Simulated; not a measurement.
## Si_Li (site 2) in Li2Si2O5 (Ccc2), charge +2

Wanted: the geometry of Si_Li (site 2) at charge +2 in Li2Si2O5 (Ccc2), and the states that it brings. We take a cell of 72 host atoms with 1 Li taken out and 1 Si put in.

Main program and level: unnamed code; plane-wave PAW DFT, LDA; relaxation and single points of a defect supercell at fixed charge in a uniform background.

Report form: the programs' logs are mostly left out.

## (1) The starting structure

The cell holds 72 atoms: 15 Li, 17 Si and 40 O. Its edges and angles: a = 9.450 Å, b = 11.469 Å, c = 7.798 Å, α = 111.6°, β = 90.0°, γ = 90.0°. It derives from Li2Si2O5 (space group Ccc2). Nearest the centre at fractional (0.452, 0.604, 0.114): Si20 at 0.00 Å, O46 at 1.89 Å, O30 at 1.90 Å, O72 at 1.90 Å, O68 at 2.00 Å, Li3 at 2.40 Å, O66 at 2.84 Å, Li19 at 2.88 Å. The cell carries charge +2.

Structure file:

The host's dielectric constants go in as inputs: (2.54, 2.55, 2.58) for the electrons alone, (4.89, 4.83, 5.42) with the ions, computed on the host (DFPT, LDA).

The cell's shortest repeat is 7.8 Å.

The run is spin-polarised, with the moment locked to 1 μB.

## (2) Geometry, LDA

Each atom starts 0.03 Å or so off its site in a random direction. Forces are taken at one point at (¼, ¼, ¼). The cell holds 2 electrons fewer than the neutral one, with a uniform background that keeps it neutral on the whole. The electron count is odd, so at least one spin is unpaired; this run locks the moment at 1 μB.

Contents of qp2_M1.relax/input.yaml:

```yaml
crystal:
  lattice:
    - [0.0, 0.0, 4.72505637]
    - [-5.73440358, 0.0, 0.0]
    - [2.86720179, -7.25132004, 0.0]
  atoms:
    - { symbol: Li, position: [0.40459393, 0.09467187, 0.88633699] }
    - { symbol: Li, position: [0.90459393, 0.20833488, 0.11366301] }
    - { symbol: Li, position: [0.90459393, 0.79166512, 0.88633699] }
    - { symbol: Li, position: [0.40459393, 0.90532813, 0.11366301] }
    - { symbol: Si, position: [0.90553177, 0.19607674, 0.70574114] }
    - { symbol: Si, position: [0.90553177, 0.80392326, 0.29425886] }
    - { symbol: Si, position: [0.40553177, 0.5096644, 0.70574114] }
    - { symbol: Si, position: [0.40553177, 0.4903356, 0.29425886] }
    - { symbol: O, position: [0.50443221, 0.76311, 0.85950602] }
    - { symbol: O, position: [0.00443221, 0.90360398, 0.14049398] }
    - { symbol: O, position: [0.46564433, 0.5, 0.5] }
    - { symbol: O, position: [0.50443221, 0.23689, 0.14049398] }
    - { symbol: O, position: [0.96564433, 0.0, 0.5] }
    - { symbol: O, position: [0.06628727, 0.53867543, 0.27261196] }
    - { symbol: O, position: [0.56628727, 0.26606347, 0.72738804] }
    - { symbol: O, position: [0.56628727, 0.73393653, 0.27261196] }
    - { symbol: O, position: [0.06628727, 0.46132457, 0.72738804] }
    - { symbol: O, position: [0.00443221, 0.09639602, 0.85950602] }
  supercell: [2, 2, 1]
  defects: [{ substitution: { at: 19, symbol: Si } }]
total_charge: 2
basis:
  ecutwfc: 420
  xc_grid: 2
hamiltonian:
  xc: lda
kpoints:
  mp_grid: { grid: [1, 1, 1], shift: [0.25, 0.25, 0.25] }
magnetization:
  spin_polarized: true
  initial_magnetization: 1
  spin_locking: { lock_magnetization: hard }
scf:
  occupations: { method: fixed }
  max_iter: 80
output:
  forces: true
  charged_corrections: { epsilon: [2.54, 2.55, 2.58], static_epsilon: [4.89, 4.83, 5.42] }
relax:
  f_tol: 0.03
  max_steps: 80
  random_displacement: { amplitude: 0.03, seed: 554 }
checkpoint:
  write: "../qp2_M1.relax.run"
  compress: false
  write_wavefunctions: true
  write_every: 100000
```

Started as:

```sh
$ dft run input.yaml --threads 2 --pin off --max-ram 3768MiB --backend cpu --events-out ev --progress --plain --runs-dir out
```

It took 8.2 min on 2 threads of Arm Neoverse V2, shared host; peak memory 2.2 GiB; 16 min of CPU time.

Relaxation path:

```csv
step,energy less that of the first step (eV),largest force component (eV/Å)
1,0.0000,4.5200
2,-1.5140,2.7991
3,-2.5087,0.8224
4,-2.6845,0.4942
5,-2.8551,0.2539
6,-2.8753,0.1591
7,-2.7411,0.4261
8,-2.8920,0.0824
9,-2.8892,0.1034
10,-2.9006,0.0578
11,-2.9020,0.1041
12,-2.9051,0.0838
13,-2.9092,0.0791
14,-2.9238,0.2846
15,-2.8517,0.5186
16,-2.9125,0.2368
17,-2.9430,0.1232
18,-2.9245,0.2038
19,-2.9490,0.0387
20,-2.9495,0.0232
```

Relaxation steps 7, 9, 15, 16, 18 were tried and not accepted.

The atoms that moved most (Å, from the sites as typed, ahead of the random displacement, the mean shift of all atoms taken out):

| atom | dx | dy | dz | length |
| --- | --- | --- | --- | --- |
| O68 | -0.148 | -0.435 | 0.039 | 0.461 |
| O13 | -0.381 | 0.056 | -0.056 | 0.389 |
| O66 | -0.017 | -0.019 | -0.266 | 0.267 |
| O30 | -0.055 | 0.038 | 0.254 | 0.262 |
| O46 | -0.184 | -0.033 | -0.169 | 0.253 |
| Li3 | 0.160 | 0.124 | -0.138 | 0.245 |
| O50 | -0.145 | 0.172 | 0.016 | 0.225 |
| O47 | -0.064 | -0.018 | -0.181 | 0.193 |

The largest force component ends at 0.0232 eV/Å, within the tolerance of 0.03 eV/Å. The energy fell by 2.95 eV, counted from the randomly displaced start.

Neighbours of Si20 at the end:

```csv
atom,distance (Å)
O46,1.696
O72,1.716
O30,1.720
O68,2.421
O66,2.529
Li3,2.550
Li55,2.936
Si26,2.962
Si62,2.983
```

## (3) Levels and charges at this geometry

This run also reports how far each state near the gap is spread, and the spin density at the nuclei.

Contents of qp2_M1.point/input.yaml:

```yaml
crystal:
  checkpoint: "../qp2_M1.relax.run"
  host: checkpoint
total_charge: 2
basis:
  ecutwfc: 420
  xc_grid: 2
hamiltonian:
  xc: lda
kpoints:
  mp_grid: { grid: [1, 1, 1], shift: [0.25, 0.25, 0.25] }
magnetization:
  spin_polarized: true
  initial_magnetization: 1
  spin_locking: { lock_magnetization: hard }
scf:
  occupations: { method: fixed }
  max_iter: 80
output:
  forces: true
  eigenvalues: true
  charged_corrections:
    epsilon: [2.54, 2.55, 2.58]
    static_epsilon: [4.89, 4.83, 5.42]
    defect_position: [0.452734, 0.604249, 0.114351]
  eigenstates: { localisation: true }
  populations: true
  efg: {}
checkpoint:
  write: "../qp2_M1.point.run"
  compress: false
  write_wavefunctions: false
  write_every: 100000
```

It took 70 s on 2 threads; peak memory 2.1 GiB; 2.3 min of CPU time.

States next to the filling edge at the first k-point, on the run's own zero (eigenstates.tsv). The participation number counts the atoms that a state is spread over, of 72; bands count from 0.

```
spin  band  energy (eV)  occupation  participation  largest share on  share
down   169        2.798        1.00           19.0               O12   0.13
down   170        2.822        1.00           19.8               O12   0.13
down   171        2.862        1.00           19.4               O64   0.11
down   172        2.949        1.00           14.4               O54   0.15
down   173        2.956        1.00           13.3               O48   0.17
down   174        3.051        1.00            5.7               O18   0.36
down   175        6.396        0.00            4.3              Si20   0.44
down   176        8.821        0.00           42.1               O31   0.07
down   177        9.110        0.00           37.3              Si20   0.11
down   178        9.551        0.00           32.6              Si20   0.11
down   179        9.757        0.00           35.4              Si20   0.11
  up   170        2.818        1.00           20.4               O12   0.11
  up   171        2.857        1.00           18.9               O54   0.12
  up   172        2.944        1.00           12.5               O54   0.19
  up   173        2.954        1.00           11.7               O48   0.20
  up   174        3.050        1.00            5.6               O18   0.37
  up   175        5.534        1.00            4.1              Si20   0.44
  up   176        8.685        0.00           20.2              Si20   0.16
  up   177        8.942        0.00           33.3              Si20   0.12
  up   178        9.404        0.00           34.5              Si20   0.11
  up   179        9.626        0.00           35.7              Si20   0.10
  up   180        9.963        0.00           49.8              Si20   0.06
```

Under LDA at one point at (¼, ¼, ¼), the highest filled state is spin up, spread over 4 of 72 atoms, and the lowest empty one, 0.86 eV above it, is spin down, spread over 4 of 72 atoms.

Löwdin populations of the atoms near the centre, and their excess over far atoms of the same element, which can also hold differences between inequivalent host sites (the log counts sites from 0):

```csv
atom,distance from the centre (Å),electrons,excess
Si20,0.11,2.751,0.424
O30,1.65,6.774,-0.089
O46,1.69,6.774,-0.088
O72,1.82,6.780,-0.082
O68,2.38,6.727,-0.136
O66,2.58,6.927,0.064
Li3,2.60,2.204,-0.015
Si26,2.87,2.280,-0.047
```

The largest moments in the atoms' spheres: Si20 0.14, O68 0.10, O72 0.06, O30 0.06, O66 0.04, O46 0.04 μB.

Contact couplings A = (2/3) μ0 ge μB gN μN ρs / (2S h), for each element's most abundant magnetic isotope:

```csv
atom,isotope,distance from the centre (Å),contact spin density (e/Å³),A (MHz)
Si20,29Si,0.11,14.2,-1866.0
O68,17O,2.38,1.27,-114.4
O72,17O,1.82,0.955,-85.8
O30,17O,1.65,0.793,-71.3
O46,17O,1.69,0.659,-59.2
O66,17O,2.58,0.441,-39.6
Si6,29Si,3.12,0.0599,-7.9
Si62,29Si,2.99,-0.0580,7.6
O31,17O,3.70,0.0646,-5.8
O70,17O,4.23,0.0523,-4.7
```

## (4) A variation

The same structure is run with another model, to see what that does to the forces and levels; the change is named below.

Contents of qp2_M1.try1/input.yaml:

```yaml
crystal:
  lattice:
    - [0.0, 0.0, 9.45011275]
    - [-11.46880716, 0.0, 0.0]
    - [2.86720179, -7.25132004, 0.0]
  atoms:
    - { symbol: Li, position: [0.20014205, 0.04852827, 0.88571295] }
    - { symbol: Li, position: [0.4568997, 0.0994882, 0.10297768] }
    - { symbol: Li, position: [0.4378076, 0.37735155, 0.86914587] }
    - { symbol: Li, position: [0.1902656, 0.4426971, 0.10786194] }
[... 14 atom lines left out ...]
    - { symbol: Li, position: [0.19141365, 0.54126077, 0.87048131] }
    - { symbol: Si, position: [0.45871744, 0.60150378, 0.1011958] }
[... 5 atom lines left out ...]
    - { symbol: Si, position: [0.21100292, 0.74915647, 0.29686714] }
[... 3 atom lines left out ...]
    - { symbol: O, position: [0.27919228, 0.62167908, 0.13524623] }
[... 15 atom lines left out ...]
    - { symbol: O, position: [0.48443827, 0.46876653, 0.1449541] }
[... 8 atom lines left out ...]
    - { symbol: Li, position: [0.72050189, 0.54326395, 0.88311978] }
[... 6 atom lines left out ...]
    - { symbol: Si, position: [0.7031177, 0.75171717, 0.31059093] }
[... 3 atom lines left out ...]
    - { symbol: O, position: [0.72422593, 0.62038814, 0.14309432] }
[... 1 atom line left out ...]
    - { symbol: O, position: [0.53742111, 0.79696808, 0.33257968] }
[... 3 atom lines left out ...]
    - { symbol: O, position: [0.48571828, 0.54212059, 0.8671275] }
  host:
    repeats: [2, 2, 1]
    atoms:
      - { symbol: Li, position: [0.40459393, 0.09467187, 0.88633699] }
      - { symbol: Li, position: [0.90459393, 0.20833488, 0.11366301] }
      # ... 16 more atoms of the perfect host
total_charge: 2
basis:
  ecutwfc: 420
  xc_grid: 2
hamiltonian:
  xc: lda
  dispersion: d3bjatm
kpoints:
  mp_grid: { grid: [1, 1, 1], shift: [0.25, 0.25, 0.25] }
magnetization:
  spin_polarized: true
  initial_magnetization: 1
  spin_locking: { lock_magnetization: hard }
scf:
  occupations: { method: fixed }
  max_iter: 80
output:
  forces: true
  eigenvalues: true
  charged_corrections:
    epsilon: [2.54, 2.55, 2.58]
    static_epsilon: [4.89, 4.83, 5.42]
    defect_position: [0.452734, 0.604249, 0.114351]
```

Wall time 63 s (2 threads); peak memory 2.1 GiB.

The change under test: hamiltonian.dispersion = "d3bjatm". Keys that steer the run, such as step limits, occupations and the start, can differ too, as the input shows.

The dispersion term adds to the total energy, which moves by -11.75 eV. The largest force component is 0.028 eV/Å, against 0.023 at the end of the first run.

## (5) Results

| Quantity | Value |
| --- | --- |
| charge | +2 |
| total moment | 1.00 μB, locked in the input |
| energy gained in the first finished relaxation of this state as set up | 2.95 eV, from the randomly displaced start |
| largest displacement from the ideal sites | 0.46 Å |
| neighbours of Si20 | O 1.70, O 1.72, O 1.72, O 2.42, O 2.53, Li 2.55 Å |
| move of Si20 off its site | 0.11 Å |
| highest filled state at the first k-point | spin up, spread over 4 of 72 atoms |
| lowest empty state at the first k-point | 0.86 eV above it, spin down, spread over 4 of 72 atoms |
| largest contact hyperfine coupling | -1866 MHz (29Si, Si20) |

At charge +2 the cell relaxes by 2.95 eV from its start (a figure that depends in part on that start) in its first finished relaxation; after the last one (LDA) atoms stand up to 0.46 Å from the ideal sites; at the first k-point the highest filled state is spread over 4 of 72 atoms and the lowest empty one lies 0.86 eV above it. The energy fell by 2.949 eV from the randomly displaced start; against the sites as typed, O68 ends farthest off, by 0.46 Å, once the mean shift is taken out. Limits: one k-point off the zone centre stands for the whole zone; the images are only 7.8 Å apart; LDA makes the gap too small and tends to spread out bound carriers.

[Logs are printed without paths, hosts, clocks, repeated set-up lines and the standing remarks that a program may print on its own settings, such as how far it seeks lower states.]

[Hosts, paths, dates, database ids (printed as entryN), source tags and the programs' standing remarks are cut or masked in the printed files.]

[A defect's name tells the site on which it was built; relaxed atoms can leave that site.]

[For some hosts the program warned that the k-mesh of the response run may be too coarse for force constants and the static dielectric constant; such warnings are not shown here.]
